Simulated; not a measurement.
# KPF6 (R-3): the host for defect calculations, part 2 of 2

Aim: the runs on the perfect crystal KPF6 (R-3) that a defect calculation needs first.

Plane-wave PAW DFT, PBEsol; single point of the host's primitive cell on a dense mesh (the session's first sound run).

So far: Set-up; Primitive cell on a dense mesh; Self-consistent run.

### Step 4. Defect free supercell relaxed from displaced atoms

This step: plane-wave PAW DFT, PBEsol; relaxation of the defect-free supercell from random displacements, a test of the host's stability.

pristine.rattled/input.yaml reads:

```yaml
crystal:
  lattice:
    - [7.3058856063, 4.2180550215, 4.7173913795]
    - [-7.3058856063, 4.2180550215, 4.7173913795]
    - [0.0, -8.436110043, 4.7173913795]
  atoms:
    - { symbol: K, position: [0.25, 0.25, 0.25] }
    - { symbol: P, position: [0.0, 0.0, 0.0] }
    - { symbol: F, position: [0.1244975272, 0.4625153881, 0.1134198996] }
    - { symbol: F, position: [0.1134198996, 0.1244975272, 0.4625153881] }
    - { symbol: F, position: [0.0374846119, 0.3865801004, 0.3755024728] }
    - { symbol: F, position: [0.3865801004, 0.3755024728, 0.0374846119] }
    - { symbol: F, position: [0.3755024728, 0.0374846119, 0.3865801004] }
    - { symbol: F, position: [0.4625153881, 0.1134198996, 0.1244975272] }
    - { symbol: K, position: [0.25, 0.25, 0.75] }
    - { symbol: P, position: [0.0, 0.0, 0.5] }
    - { symbol: F, position: [0.1244975272, 0.4625153881, 0.6134198996] }
    - { symbol: F, position: [0.1134198996, 0.1244975272, 0.9625153881] }
    - { symbol: F, position: [0.0374846119, 0.3865801004, 0.8755024728] }
    - { symbol: F, position: [0.3865801004, 0.3755024728, 0.5374846119] }
    - { symbol: F, position: [0.3755024728, 0.0374846119, 0.8865801004] }
    - { symbol: F, position: [0.4625153881, 0.1134198996, 0.6244975272] }
    - { symbol: K, position: [0.25, 0.75, 0.25] }
    - { symbol: P, position: [0.0, 0.5, 0.0] }
    - { symbol: F, position: [0.1244975272, 0.9625153881, 0.1134198996] }
    - { symbol: F, position: [0.1134198996, 0.6244975272, 0.4625153881] }
    - { symbol: F, position: [0.0374846119, 0.8865801004, 0.3755024728] }
    - { symbol: F, position: [0.3865801004, 0.8755024728, 0.0374846119] }
    - { symbol: F, position: [0.3755024728, 0.5374846119, 0.3865801004] }
    - { symbol: F, position: [0.4625153881, 0.6134198996, 0.1244975272] }
    - { symbol: K, position: [0.25, 0.75, 0.75] }
    - { symbol: P, position: [0.0, 0.5, 0.5] }
    - { symbol: F, position: [0.1244975272, 0.9625153881, 0.6134198996] }
    - { symbol: F, position: [0.1134198996, 0.6244975272, 0.9625153881] }
    - { symbol: F, position: [0.0374846119, 0.8865801004, 0.8755024728] }
    - { symbol: F, position: [0.3865801004, 0.8755024728, 0.5374846119] }
    - { symbol: F, position: [0.3755024728, 0.5374846119, 0.8865801004] }
    - { symbol: F, position: [0.4625153881, 0.6134198996, 0.6244975272] }
    - { symbol: K, position: [0.75, 0.25, 0.25] }
    - { symbol: P, position: [0.5, 0.0, 0.0] }
    - { symbol: F, position: [0.6244975272, 0.4625153881, 0.1134198996] }
    - { symbol: F, position: [0.6134198996, 0.1244975272, 0.4625153881] }
    - { symbol: F, position: [0.5374846119, 0.3865801004, 0.3755024728] }
    - { symbol: F, position: [0.8865801004, 0.3755024728, 0.0374846119] }
    - { symbol: F, position: [0.8755024728, 0.0374846119, 0.3865801004] }
    - { symbol: F, position: [0.9625153881, 0.1134198996, 0.1244975272] }
    - { symbol: K, position: [0.75, 0.25, 0.75] }
    - { symbol: P, position: [0.5, 0.0, 0.5] }
    - { symbol: F, position: [0.6244975272, 0.4625153881, 0.6134198996] }
    - { symbol: F, position: [0.6134198996, 0.1244975272, 0.9625153881] }
    - { symbol: F, position: [0.5374846119, 0.3865801004, 0.8755024728] }
    - { symbol: F, position: [0.8865801004, 0.3755024728, 0.5374846119] }
    - { symbol: F, position: [0.8755024728, 0.0374846119, 0.8865801004] }
    - { symbol: F, position: [0.9625153881, 0.1134198996, 0.6244975272] }
    - { symbol: K, position: [0.75, 0.75, 0.25] }
    - { symbol: P, position: [0.5, 0.5, 0.0] }
    - { symbol: F, position: [0.6244975272, 0.9625153881, 0.1134198996] }
    - { symbol: F, position: [0.6134198996, 0.6244975272, 0.4625153881] }
    - { symbol: F, position: [0.5374846119, 0.8865801004, 0.3755024728] }
    - { symbol: F, position: [0.8865801004, 0.8755024728, 0.0374846119] }
    - { symbol: F, position: [0.8755024728, 0.5374846119, 0.3865801004] }
    - { symbol: F, position: [0.9625153881, 0.6134198996, 0.1244975272] }
    - { symbol: K, position: [0.75, 0.75, 0.75] }
    - { symbol: P, position: [0.5, 0.5, 0.5] }
    - { symbol: F, position: [0.6244975272, 0.9625153881, 0.6134198996] }
    - { symbol: F, position: [0.6134198996, 0.6244975272, 0.9625153881] }
    - { symbol: F, position: [0.5374846119, 0.8865801004, 0.8755024728] }
    - { symbol: F, position: [0.8865801004, 0.8755024728, 0.5374846119] }
    - { symbol: F, position: [0.8755024728, 0.5374846119, 0.8865801004] }
    - { symbol: F, position: [0.9625153881, 0.6134198996, 0.6244975272] }
basis:
  ecutwfc: 420
  xc_grid: 2
hamiltonian:
  xc: pbesol
kpoints:
  mp_grid: { grid: [1, 1, 1], shift: [0.25, 0.25, 0.25] }
scf:
  occupations: { method: fermi_dirac, width: 0.01 }
  max_iter: 80
output:
  forces: true
relax:
  f_tol: 0.01
  max_steps: 120
  random_displacement: { amplitude: 0.08, seed: 9760 }
checkpoint:
  write: "../pristine.rattled.run"
  compress: false
  write_wavefunctions: false
  write_every: 100000
```

On the command line:

```sh
> dft run input.yaml --threads 8 --pin off --max-ram 22609MiB --backend cpu --events-out ev --progress --plain --runs-dir out
```

Numbers of over 12 decimals in the logs are rounded to 6 here.

The log of the run:

```text
[... repeated set-up lines and file paths are left out, and long positions are rounded to six places ...]
[...]
Crystal: 64 atoms, lattice volume = 872.245 Å³
Basis set: ecut = 420 eV, 17013 PW (Γ), exchange–correlation on 144×144×144 points (8 copies of the dense FFT grid, shifted against one another)
Bands: 288, of which v1, the nominal top of the filled ones, is band 224 counted from 1 (223 counted from 0)
Symmetry: 1 space group operations
k-points: 1
[...]
SCF iter   1: F=—  HF=-56514.174937 eV  |F-HF|=—  |Δ(HF+E_count)|=         —  Δρ=1.25e-2  dr2=7.94e-1  ethr=1.77e-3  ⟨swp⟩=9.0  Hψ=1568  notcnv=0  defer=17
[...]
SCF iter   7: F=-56513.920043 eV  HF=-56513.920044 eV  |F-HF|=9.41e-7  |Δ(HF+E_count)|=   9.83e-8  Δρ=1.93e-5  dr2=1.72e-6  ethr=5.58e-10  ⟨swp⟩=5.0  Hψ=947  notcnv=0
SCF 1 converged in 7 iterations: F = -56513.920043 eV  dr2 = 1.72e-6
[...]
relax step   1: F+E_penalty+E_count = -56513.92004306 eV  Δ(F+E_penalty+E_count) = +0.000e0 eV  max|allowed force component| = 5.060e0 eV/Å  Δτ_max = 0.0000 Å  (7 SCF iters, dr2 threshold 2.50e-6 eV, accepted)
[... the SCF cycles and remarks between the steps are left out from here to the last step ...]
relax step   2: F+E_penalty+E_count = -56515.91440212 eV  Δ(F+E_penalty+E_count) = -1.994e0 eV  max|allowed force component| = 3.625e0 eV/Å  Δτ_max = 0.1915 Å  (7 SCF iters, dr2 threshold 1.00e-4 eV, accepted)
relax step   3: F+E_penalty+E_count = -56517.32461398 eV  Δ(F+E_penalty+E_count) = -1.410e0 eV  max|allowed force component| = 1.171e0 eV/Å  Δτ_max = 0.1420 Å  (7 SCF iters, dr2 threshold 1.00e-4 eV, accepted)
relax step   4: F+E_penalty+E_count = -56517.57440706 eV  Δ(F+E_penalty+E_count) = -2.498e-1 eV  max|allowed force component| = 3.298e-2 eV/Å  Δτ_max = 0.1770 Å  (7 SCF iters, dr2 threshold 1.00e-4 eV, accepted)
relax step   5: F+E_penalty+E_count = -56517.57440822 eV  Δ(F+E_penalty+E_count) = -1.159e-6 eV  max|allowed force component| = 3.261e-2 eV/Å  Δτ_max = 0.0000 Å  (4 SCF iters, accepted)
relax step   6: F+E_penalty+E_count = -56517.57728130 eV  Δ(F+E_penalty+E_count) = -2.873e-3 eV  max|allowed force component| = 2.774e-3 eV/Å  Δτ_max = 0.0298 Å  (8 SCF iters, accepted)
relax step   7: F+E_penalty+E_count = -56517.57753949 eV  Δ(F+E_penalty+E_count) = -2.582e-4 eV  max|allowed force component| = 1.154e-2 eV/Å  Δτ_max = 0.0139 Å  (6 SCF iters, accepted)
SCF iter   1: F=—  HF=-56517.575917 eV  |F-HF|=—  |Δ(HF+E_count)|=         —  Δρ=5.46e-4  dr2=7.89e-4  ethr=1.21e-6  ⟨swp⟩=3.0  Hψ=571  notcnv=0  defer=56
[...]
SCF iter   6: F=-56517.577553 eV  HF=-56517.577553 eV  |F-HF|=9.26e-9  |Δ(HF+E_count)|=   5.14e-8  Δρ=1.77e-6  dr2=1.93e-8  ethr=2.23e-11  ⟨swp⟩=4.0  Hψ=812  notcnv=0
SCF 8 converged in 6 iterations: F = -56517.577553 eV  dr2 = 1.93e-8
relax step   8: F+E_penalty+E_count = -56517.57755333 eV  Δ(F+E_penalty+E_count) = -1.384e-5 eV  max|allowed force component| = 7.521e-3 eV/Å  Δτ_max = 0.0038 Å  (6 SCF iters, accepted)
SCF converged after 6 iterations
Free energy (F): -56517.577553 eV
[...]
Internal energy: -56517.577553 eV  (E = F + TS)
E sigma→0 (E₀):  -56517.577553 eV
Fermi energy:    4.394048 eV
[...]
--- Forces (eV/Å), atoms counted from 1 ---
  atom   1  K      0.00164932    -0.00015318    -0.00356511
  atom   2  P     -0.00000842     0.00267728     0.00648059
  atom   3  F      0.00151299    -0.00013214    -0.00007988
  atom   4  F     -0.00017521     0.00234440     0.00123920
  atom   5  F     -0.00010515    -0.00001896    -0.00013371
  atom   6  F     -0.00069000     0.00141934     0.00179569
  atom   7  F      0.00006440    -0.00027287    -0.00026238
  atom   8  F     -0.00128704     0.00069377    -0.00027354
  atom   9  K      0.00224693    -0.00184543    -0.00026463
  atom  10  P     -0.00075619     0.00070681    -0.00524168
  atom  11  F     -0.00088068     0.00018959    -0.00049832
  atom  12  F     -0.00085289    -0.00104185    -0.00133523
  atom  13  F      0.00097830    -0.00009895     0.00086372
  atom  14  F     -0.00110539     0.00004865     0.00027530
  atom  15  F     -0.00046072     0.00021543     0.00072661
  atom  16  F      0.00024479     0.00077750     0.00020110
  atom  17  K     -0.00102025     0.00112070     0.00327197
  atom  18  P     -0.00432835    -0.00071071     0.00074815
  atom  19  F     -0.00023899    -0.00039823    -0.00146449
  atom  20  F     -0.00010957    -0.00039598    -0.00098773
  atom  21  F      0.00089988    -0.00021355     0.00008716
  atom  22  F     -0.00019275    -0.00051364    -0.00101987
  atom  23  F     -0.00173662     0.00117587    -0.00158616
  atom  24  F     -0.00021412     0.00013713     0.00080085
  atom  25  K     -0.00051317     0.00084136     0.00319377
  atom  26  P      0.00264794    -0.00064384     0.00230493
  atom  27  F     -0.00051229    -0.00087465    -0.00032741
  atom  28  F      0.00070832    -0.00111980    -0.00120294
  atom  29  F      0.00102584    -0.00029018    -0.00057577
  atom  30  F      0.00064693    -0.00034206    -0.00090724
  atom  31  F      0.00032179     0.00071896     0.00082721
  atom  32  F      0.00032598     0.00204893    -0.00138665
  atom  33  K      0.00134941    -0.00122302    -0.00360934
  atom  34  P      0.00415298    -0.00214506     0.00119044
  atom  35  F      0.00178476    -0.00081822     0.00200087
  atom  36  F      0.00048464     0.00233643     0.00117912
  atom  37  F      0.00026477     0.00184391    -0.00062348
  atom  38  F     -0.00033874     0.00001902     0.00019216
  atom  39  F      0.00033594    -0.00043184     0.00028553
  atom  40  F     -0.00055627    -0.00064309     0.00056574
[...]
atom  53  F      0.00155426     0.00018362    -0.00024803
  atom  54  F     -0.00046126    -0.00247270    -0.00180689
  atom  55  F     -0.00124640     0.00057986    -0.00051272
  atom  56  F      0.00038638    -0.00079208     0.00065246
  atom  57  K     -0.00196057     0.00115973     0.00109845
  atom  58  P      0.00273134    -0.00201079     0.00349505
  atom  59  F     -0.00005100    -0.00013828    -0.00095577
  atom  60  F     -0.00017757     0.00144990     0.00078206
  atom  61  F     -0.00045580     0.00005695    -0.00102407
  atom  62  F     -0.00003382     0.00044200     0.00069914
  atom  63  F      0.00020874     0.00078546    -0.00091136
  atom  64  F     -0.00019287    -0.00016745    -0.00128826
  max |Σ_I F_I| component: 2.04e-5 eV/Å
--- Relaxed structure (8 steps of the walk, 8 accepted, 0 SCFs on fresh bases) ---
  F+E_penalty+E_count = -56517.57755333 eV   max|allowed force component| = 7.521e-3 eV/Å
  atoms:
    - { symbol: K, position: [0.249882, 0.250435, 0.250230] }
    - { symbol: P, position: [-0.000160, 0.000381, -2.8469587487838963e-5] }
    - { symbol: F, position: [0.124308, 0.462931, 0.113452] }
    - { symbol: F, position: [0.113271, 0.124809, 0.462591] }
    - { symbol: F, position: [0.037257, 0.386907, 0.375599] }
    - { symbol: F, position: [0.386321, 0.375751, 0.037661] }
    - { symbol: F, position: [0.375323, 0.037691, 0.386820] }
    - { symbol: F, position: [0.462311, 0.113663, 0.124697] }
    - { symbol: K, position: [0.249781, 0.250472, 0.749973] }
    - { symbol: P, position: [-0.000139, 0.000324, 0.500080] }
    - { symbol: F, position: [0.124324, 0.462849, 0.613485] }
    - { symbol: F, position: [0.113273, 0.124876, 0.962508] }
    - { symbol: F, position: [0.037281, 0.386985, 0.875534] }
    - { symbol: F, position: [0.386379, 0.375702, 0.537779] }
    - { symbol: F, position: [0.375305, 0.037766, 0.886770] }
    - { symbol: F, position: [0.462315, 0.113587, 0.624730] }
    - { symbol: K, position: [0.249712, 0.750206, 0.250063] }
    - { symbol: P, position: [-0.000185, 0.500379, 3.6007214442940194e-5] }
    - { symbol: F, position: [0.124327, 0.962911, 0.113405] }
    - { symbol: F, position: [0.113198, 0.624810, 0.462577] }
    - { symbol: F, position: [0.037333, 0.886911, 0.375574] }
    - { symbol: F, position: [0.386375, 0.875773, 0.037641] }
    - { symbol: F, position: [0.375241, 0.537709, 0.386926] }
    - { symbol: F, position: [0.462222, 0.613648, 0.124730] }
    - { symbol: K, position: [0.249709, 0.750243, 0.750063] }
    - { symbol: P, position: [-0.000199, 0.500331, 0.500098] }
    - { symbol: F, position: [0.124358, 0.962843, 0.613475] }
    - { symbol: F, position: [0.113196, 0.624893, 0.962544] }
    - { symbol: F, position: [0.037335, 0.886977, 0.875485] }
    - { symbol: F, position: [0.386415, 0.875695, 0.537698] }
    - { symbol: F, position: [0.375219, 0.537777, 0.886823] }
    - { symbol: F, position: [0.462296, 0.613599, 0.624831] }
    - { symbol: K, position: [0.749873, 0.250454, 0.250176] }
    - { symbol: P, position: [0.499782, 0.000279, 0.000173] }
    - { symbol: F, position: [0.624212, 0.462779, 0.113604] }
    - { symbol: F, position: [0.613211, 0.124713, 0.462763] }
    - { symbol: F, position: [0.537222, 0.386821, 0.375784] }
    - { symbol: F, position: [0.886419, 0.375883, 0.037533] }
    - { symbol: F, position: [0.875375, 0.037809, 0.386652] }
    - { symbol: F, position: [0.962339, 0.113790, 0.124453] }
    - { symbol: K, position: [0.749883, 0.250494, 0.750172] }
    - { symbol: P, position: [0.499820, 0.000198, 0.500225] }
    - { symbol: F, position: [0.624282, 0.462736, 0.613665] }
    - { symbol: F, position: [0.613208, 0.124774, 0.962729] }
    - { symbol: F, position: [0.537213, 0.386901, 0.875695] }
    - { symbol: F, position: [0.886414, 0.375845, 0.537627] }
    - { symbol: F, position: [0.875362, 0.037872, 0.886556] }
    - { symbol: F, position: [0.962373, 0.113741, 0.624547] }
    - { symbol: K, position: [0.749816, 0.750195, 0.250013] }
    - { symbol: P, position: [0.499723, 0.500286, 0.000213] }
    - { symbol: F, position: [0.624272, 0.962762, 0.113582] }
    - { symbol: F, position: [0.613140, 0.624724, 0.462786] }
    - { symbol: F, position: [0.537299, 0.886811, 0.375718] }
    - { symbol: F, position: [0.886437, 0.875886, 0.037443] }
    - { symbol: F, position: [0.875286, 0.537797, 0.386710] }
    - { symbol: F, position: [0.962308, 0.613792, 0.124521] }
    - { symbol: K, position: [0.749805, 0.750187, 0.750187] }
    - { symbol: P, position: [0.499756, 0.500228, 0.500286] }
    - { symbol: F, position: [0.624322, 0.962725, 0.613628] }
    - { symbol: F, position: [0.613127, 0.624792, 0.962765] }
    - { symbol: F, position: [0.537293, 0.886880, 0.875684] }
    - { symbol: F, position: [0.886445, 0.875832, 0.537557] }
    - { symbol: F, position: [0.875293, 0.537860, 0.886646] }
    - { symbol: F, position: [0.962363, 0.613758, 0.624600] }
```

Wall time 1.7 min (8 threads of Arm Neoverse V2, shared host); peak memory 1.6 GiB.

Step by step:

```csv
step,energy less that of the first step (eV),largest force component (eV/Å)
1,0.0000,5.0600
2,-1.9944,3.6251
3,-3.4046,1.1711
4,-3.6544,0.0330
5,-3.6544,0.0326
6,-3.6572,0.0028
7,-3.6575,0.0115
8,-3.6575,0.0075
```

The relaxation ends 57 meV an atom lower than the displaced start, with a largest force component of 0.0075 eV/Å.

### Step 5. Outcome

| Property | Result |
| --- | --- |
| symmetric supercell less the displaced and relaxed one | 0.000 eV |
| energy an atom at one point at (¼, ¼, ¼) less that on the dense mesh | 0.000 eV |

Step 4: The energy fell by 3.658 eV from the randomly displaced start; the atoms end within 0.005 Å of the sites as typed, once the mean shift is taken out. The displaced cell ends within 0.01 eV of the symmetric one, so no lower structure shows in this supercell. All at zero temperature.

[Logs are printed without paths, hosts, clocks, repeated set-up lines and the standing remarks that a program may print on its own settings, such as how far it seeks lower states.]

[Hosts, paths, dates, database ids (printed as entryN), source tags and the programs' standing remarks are cut or masked in the printed files.]

[Runs of the host that timed out are not shown.]

[For some hosts the program warned that the k-mesh of the response run may be too coarse for force constants and the static dielectric constant; such warnings are not always shown.]
